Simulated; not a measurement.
# Lattice dynamics of BN (F-43m), part 2 of 2

Task: relax BN (F-43m), then find its harmonic phonons.

DFT PBE, scalar-relativistic, plane waves, PAW.

So far. Step 3 (Relaxing to small forces for the phonons): The forces vanish by symmetry and the pressure is -0.007 GPa, within the tolerances set. The cell now holds 5.95 Å³/atom. The relaxed cell has a = 3.625 Å (conventional setting).

### Step 4. Zone-centre response

The zone centre is the only wavevector solved here; it holds the modes that light can see, as far as symmetry allows. The response to a homogeneous field gives the Born charges and the dielectric tensor.

Contents of input.yaml:

```yaml
crystal:
  lattice:
    - [0.0, 1.8123739535, 1.8123739535]
    - [1.8123739535, 0.0, 1.8123739535]
    - [1.8123739535, 1.8123739535, 0.0]
  atoms:
    - { symbol: B, position: [0.0, 0.0, 0.0] }
    - { symbol: "N", position: [0.75, 0.75, 0.75] }
kpoints:
  mp_grid: { grid: [10, 10, 10] }
hamiltonian:
  xc: pbe
scf:
  occupations: { method: fixed }
output:
  eigenvalues: true
phonons:
  method: dfpt
  dielectric: true
  rigid_motions: translations
```

On the command line:

```console
$ dft run input.yaml --threads 4 --pin off --max-ram 15360MiB --backend cpu --events-out ev --progress --plain --runs-dir out
```

Numbers of over 12 decimals in the logs are rounded to 6 here.

The program printed:

```text
[...]
Crystal: 2 atoms, lattice volume = 11.906 Å³
Basis set: ecut = 420 eV, 259 PW (Γ), exchange–correlation on 36×36×36 points (8 copies of the dense FFT grid, shifted against one another)
Bands: 8, of which v1, the nominal top of the filled ones, is band 4 counted from 1 (3 counted from 0)
Symmetry: 24 space group operations
k-points: 171 of 1000 (irreducible under 4 space group operations, time reversal used)
[...]
SCF iter   1: F=—  HF=-542.275806 eV  |F-HF|=—  |Δ(HF+E_count)|=         —  Δρ=1.61e-3  dr2=1.68e-4  ethr=1.77e-3  ⟨swp⟩=3.9  Hψ=7782  notcnv=0  defer=286
[...]
SCF iter   6: F=-542.275969 eV  HF=-542.275969 eV  |F-HF|=2.07e-11  |Δ(HF+E_count)|=   4.06e-9  Δρ=5.62e-7  dr2=2.03e-11  ethr=1.25e-12  ⟨swp⟩=6.9  Hψ=7252  notcnv=0
SCF 1 converged in 6 iterations: F = -542.275969 eV  dr2 = 2.03e-11
[...]
NSCF: frozen V_eff on 2 k-points
DFPT response loops at Γ: preconditioner auto → none (the input reference at scf.mixing.eps_inf says where Resta's filter doesn't serve); β = 0.50; Broyden in place of MSR1
── the response to a field inside a basis, on 10×10×10 k-points: an SCF that follows is theirs, and a resumed run solves both again ──
Bands: 5, of which v1, the nominal top of the filled ones, is band 4 counted from 1 (3 counted from 0)
k-points: 110 of 1000 (irreducible under 6 space group operations, time reversal used)
[...]
Eigensolver: Dense (110 Hₖ)
SCF iter   1: F=—  HF=-542.280674 eV  |F-HF|=—  |Δ(HF+E_count)|=         —  Δρ=7.57e-4  dr2=8.52e-6  ethr=1.00e-1
[...]
SCF iter   4: F=-542.280693 eV  HF=-542.280693 eV  |F-HF|=2.42e-9  |Δ(HF+E_count)|=   8.35e-9  Δρ=1.22e-5  dr2=5.46e-9  ethr=8.23e-9
SCF 1 converged in 4 iterations: F = -542.280693 eV  dr2 = 5.46e-9
[...]
SCF converged after 6 iterations
Free energy (F): -542.275969 eV
[...]
Internal energy: -542.275969 eV  (E = F + TS)
E sigma→0 (E₀):  -542.275969 eV
Fermi energy:    11.050094 eV
[...]
--- Band table (eV; the first three rows and the last of 171) ---
[...]
--- Phonons (Γ-DFPT): 2 representative perturbations + reference, on 171 of 1000 k-points (Σ response iterations 6) ---
  k mesh reduced under 4 symmetry operations, with k and −k counted as one. Each operation leaves every solved perturbation unchanged. A smaller set is not considered because the run solves the response to a homogeneous field
  ASR residual: 2.317e-4 → 0.000e0 eV/Å²; symmetrization residual: 7.952e-7 eV/Å²
  ASR residual per site (eV/Å²): 6.91e-5 2.32e-4
  Γ frequencies (cm⁻¹): 0.00 0.00 0.00 1026.49 1026.49 1026.49
  ε∞ (high-frequency dielectric tensor):
        4.614617    -0.000000     0.000000
       -0.000000     4.614617     0.000000
        0.000000     0.000000     4.614617
  ε⁰ (static dielectric tensor: ions relaxed, cell fixed):
        6.970296     0.000000     0.000000
        0.000000     6.970296     0.000000
        0.000000     0.000000     6.970296
  ε⁰ − ε∞ (ionic part):
        2.355679     0.000000     0.000000
        0.000000     2.355679     0.000000
        0.000000     0.000000     2.355679
  softest optical mode at Γ: 1026.49 cm⁻¹; the repairs (sum rule, projections) moved no ω² at Γ by more than (2.15 cm⁻¹)²
  Born effective charges Z* (e; rows j = field, columns β = displacement):
    site 0:
         1.91426    0.00000    0.00000
        -0.00000    1.91426    0.00000
        -0.00000    0.00000    1.91426
    site 1:
        -1.91426   -0.00000   -0.00000
         0.00000   -1.91426   -0.00000
         0.00000   -0.00000   -1.91426
  Z* charge neutrality: 1.566e-4 e pre-enforcement
  solved inside a basis spanned on kpoints, on 10×10×10 k-points, its susceptibility summed on 14×14×14: ε∞ is read to err by 1.1e-2, Z* by 6.3e-3 e (field_mesh: kpoints solves on kpoints); Z* is corrected for what the basis lacks
  optical modes at Γ without the LO–TO term, one row a degenerate level:
      ω (cm⁻¹)  modes    IR ((D/Å)²/amu)
       1026.49      3            41.5685
  optical modes at Γ + LO–TO along q̂ = [1.0000, 0.0000, 0.0000]:
      ω (cm⁻¹)  modes    IR ((D/Å)²/amu)
       1026.49      2            27.7124
       1261.58      1            13.8562
  optical modes at Γ + LO–TO along q̂ = [0.0000, 1.0000, 0.0000]:
      ω (cm⁻¹)  modes    IR ((D/Å)²/amu)
       1026.49      2            27.7124
       1261.58      1            13.8562
  optical modes at Γ + LO–TO along q̂ = [0.0000, 0.0000, 1.0000]:
      ω (cm⁻¹)  modes    IR ((D/Å)²/amu)
       1026.49      2            27.7124
       1261.58      1            13.8562
```

Elapsed: 4.2 s, on 4 threads of Intel Xeon Platinum 8375C at 2.90GHz (Ice Lake), shared host; peak memory 0.46 GiB.

Numbers from this step:

- sum-rule residual before enforcement: 2.32e-4 eV/Å²
- miss of the charge sum rule: 1.57e-4 e
- estimated error of the dielectric tensor: 0.01147
- estimated error of the Born charges: 0.006269 e
- point group: -43m
- highest optical mode at the zone centre (no LO-TO term): 1026 cm⁻¹
- lowest optical zone-centre mode: 1026 cm⁻¹
- mean high-frequency dielectric constant: 4.615
- largest Born charge (third of the trace): 1.914 e
- mean static dielectric constant: 6.970
- top of the zone-centre spectrum with the field: 1262 cm⁻¹

Without the LO-TO term. Patterns of degenerate modes are one choice out of their space. The modes at Γ (shares of kinetic energy by element, %):

```
mode  frequency (cm⁻¹)  symmetry  B %  N %
   1               0.0  acoustic   44   56
   2               0.0  acoustic   44   56
   3               0.0  acoustic   44   56
   4            1026.5        T2   56   44
   5            1026.5        T2   56   44
   6            1026.5        T2   56   44
```

Displacements in mode 4 (1026.5 cm⁻¹), the largest set to 1:
```
B1   0.00  1.00  0.04
N2   0.00 -0.77 -0.03
```

Optical modes at the zone centre, without and with the macroscopic field of the longitudinal modes; each column is sorted by frequency, so a row need not hold one and the same mode. Modes with and without the field, by row:

```csv
rank among optical modes,no field (cm⁻¹),"q along (1, 0, 0) (cm⁻¹)"
1,1026,1026
2,1026,1026
3,1026,1262
```

Born charge (rows field, columns displacement) (e), principal values of the symmetric part by kind of site:

```csv
atom,atoms with these values,low,middle,high,mean
B1,1,1.91,1.91,1.91,1.91
N2,1,-1.91,-1.91,-1.91,-1.91
```

In full for B1:

```
1.91 0.00 0.00
0.00 1.91 0.00
0.00 0.00 1.91
```

High-frequency dielectric tensor:

```
4.61 0.00 0.00
0.00 4.61 0.00
0.00 0.00 4.61
```

Static dielectric tensor (ions relaxed, fixed cell):

```
6.97 0.00 0.00
0.00 6.97 0.00
0.00 0.00 6.97
```

Transverse modes. Lines of the infrared spectrum (strongest = 100):

| position (cm⁻¹) | label | relative intensity |
| --- | --- | --- |
| 1026 | T2 | 100 |

Before it was imposed, the acoustic sum rule was missed by 2.3e-4 eV/Å² and the charge sum rule by 1.6e-4 e. Small misses are needed for a sound result but don't prove that mesh and cutoff are converged. The lowest optical mode is real, 1026 cm⁻¹.

### Step 5. What came out

| Property | Result |
| --- | --- |
| space group after relaxation (within 0.01 Å) | F-43m |
| volume per atom | 5.95 Å³ |
| gap on the k-mesh | 4.46 eV |
| highest optical mode at the zone centre (no LO-TO term) | 1026 cm⁻¹ |
| top of the zone-centre spectrum with the field | 1262 cm⁻¹ |
| lowest optical zone-centre mode | 1026 cm⁻¹ |
| mean high-frequency dielectric constant | 4.61 |
| mean static dielectric constant | 6.97 |
| largest Born charge (third of the trace) | 1.91 e |
| imaginary modes at Γ (the only wavevector solved) | none |

In words: The structure is stable against zone-centre distortions, since no mode there is imaginary; other wavevectors were not solved, so zone-boundary instabilities are untested. Without the field, the optical modes at Γ form one degenerate level at 1026 cm⁻¹. No dispersion was computed. With the macroscopic field of the longitudinal modes the top of the zone-centre spectrum lies at 1262 cm⁻¹, against 1026 cm⁻¹ without it. Lattice motion raises the mean dielectric constant from 4.615 to 6.970. The strongest infrared line is at 1026 cm⁻¹. These are harmonic frequencies at zero temperature: anharmonic shifts, linewidths and thermal expansion are left out.

Comparison with the measured values:

| quantity | measured | PBE, PAW |
| --- | --- | --- |
| lattice constant a (Å) | 3.6152 | 3.625 (+0.3 %) |
| Raman mode, TO mode at zone centre (cm⁻¹) | 1053.93 | 1026 (-2.6 %) |

Measured values from arxiv:cond-mat/0702656 (2007).

How well it matches: The lattice constant a is off by +0.3 %: good agreement. The Raman mode is off by -2.6 %: good agreement. The grades are ours: good and fair within 0.7 and 1.5 % for the lattice constant a and 3 and 7 % for the Raman mode. Zero-point motion and thermal expansion (measured at up to 300 K) are not in the computed lattice constants and Raman mode.

[Logs are printed without paths, hosts, clocks, repeated set-up lines and the standing remarks that a program may print on its own settings, such as how far it seeks lower states.]

[Hosts, paths, dates, database ids (printed as entryN), source tags and the programs' standing remarks are cut or masked in the printed files.]
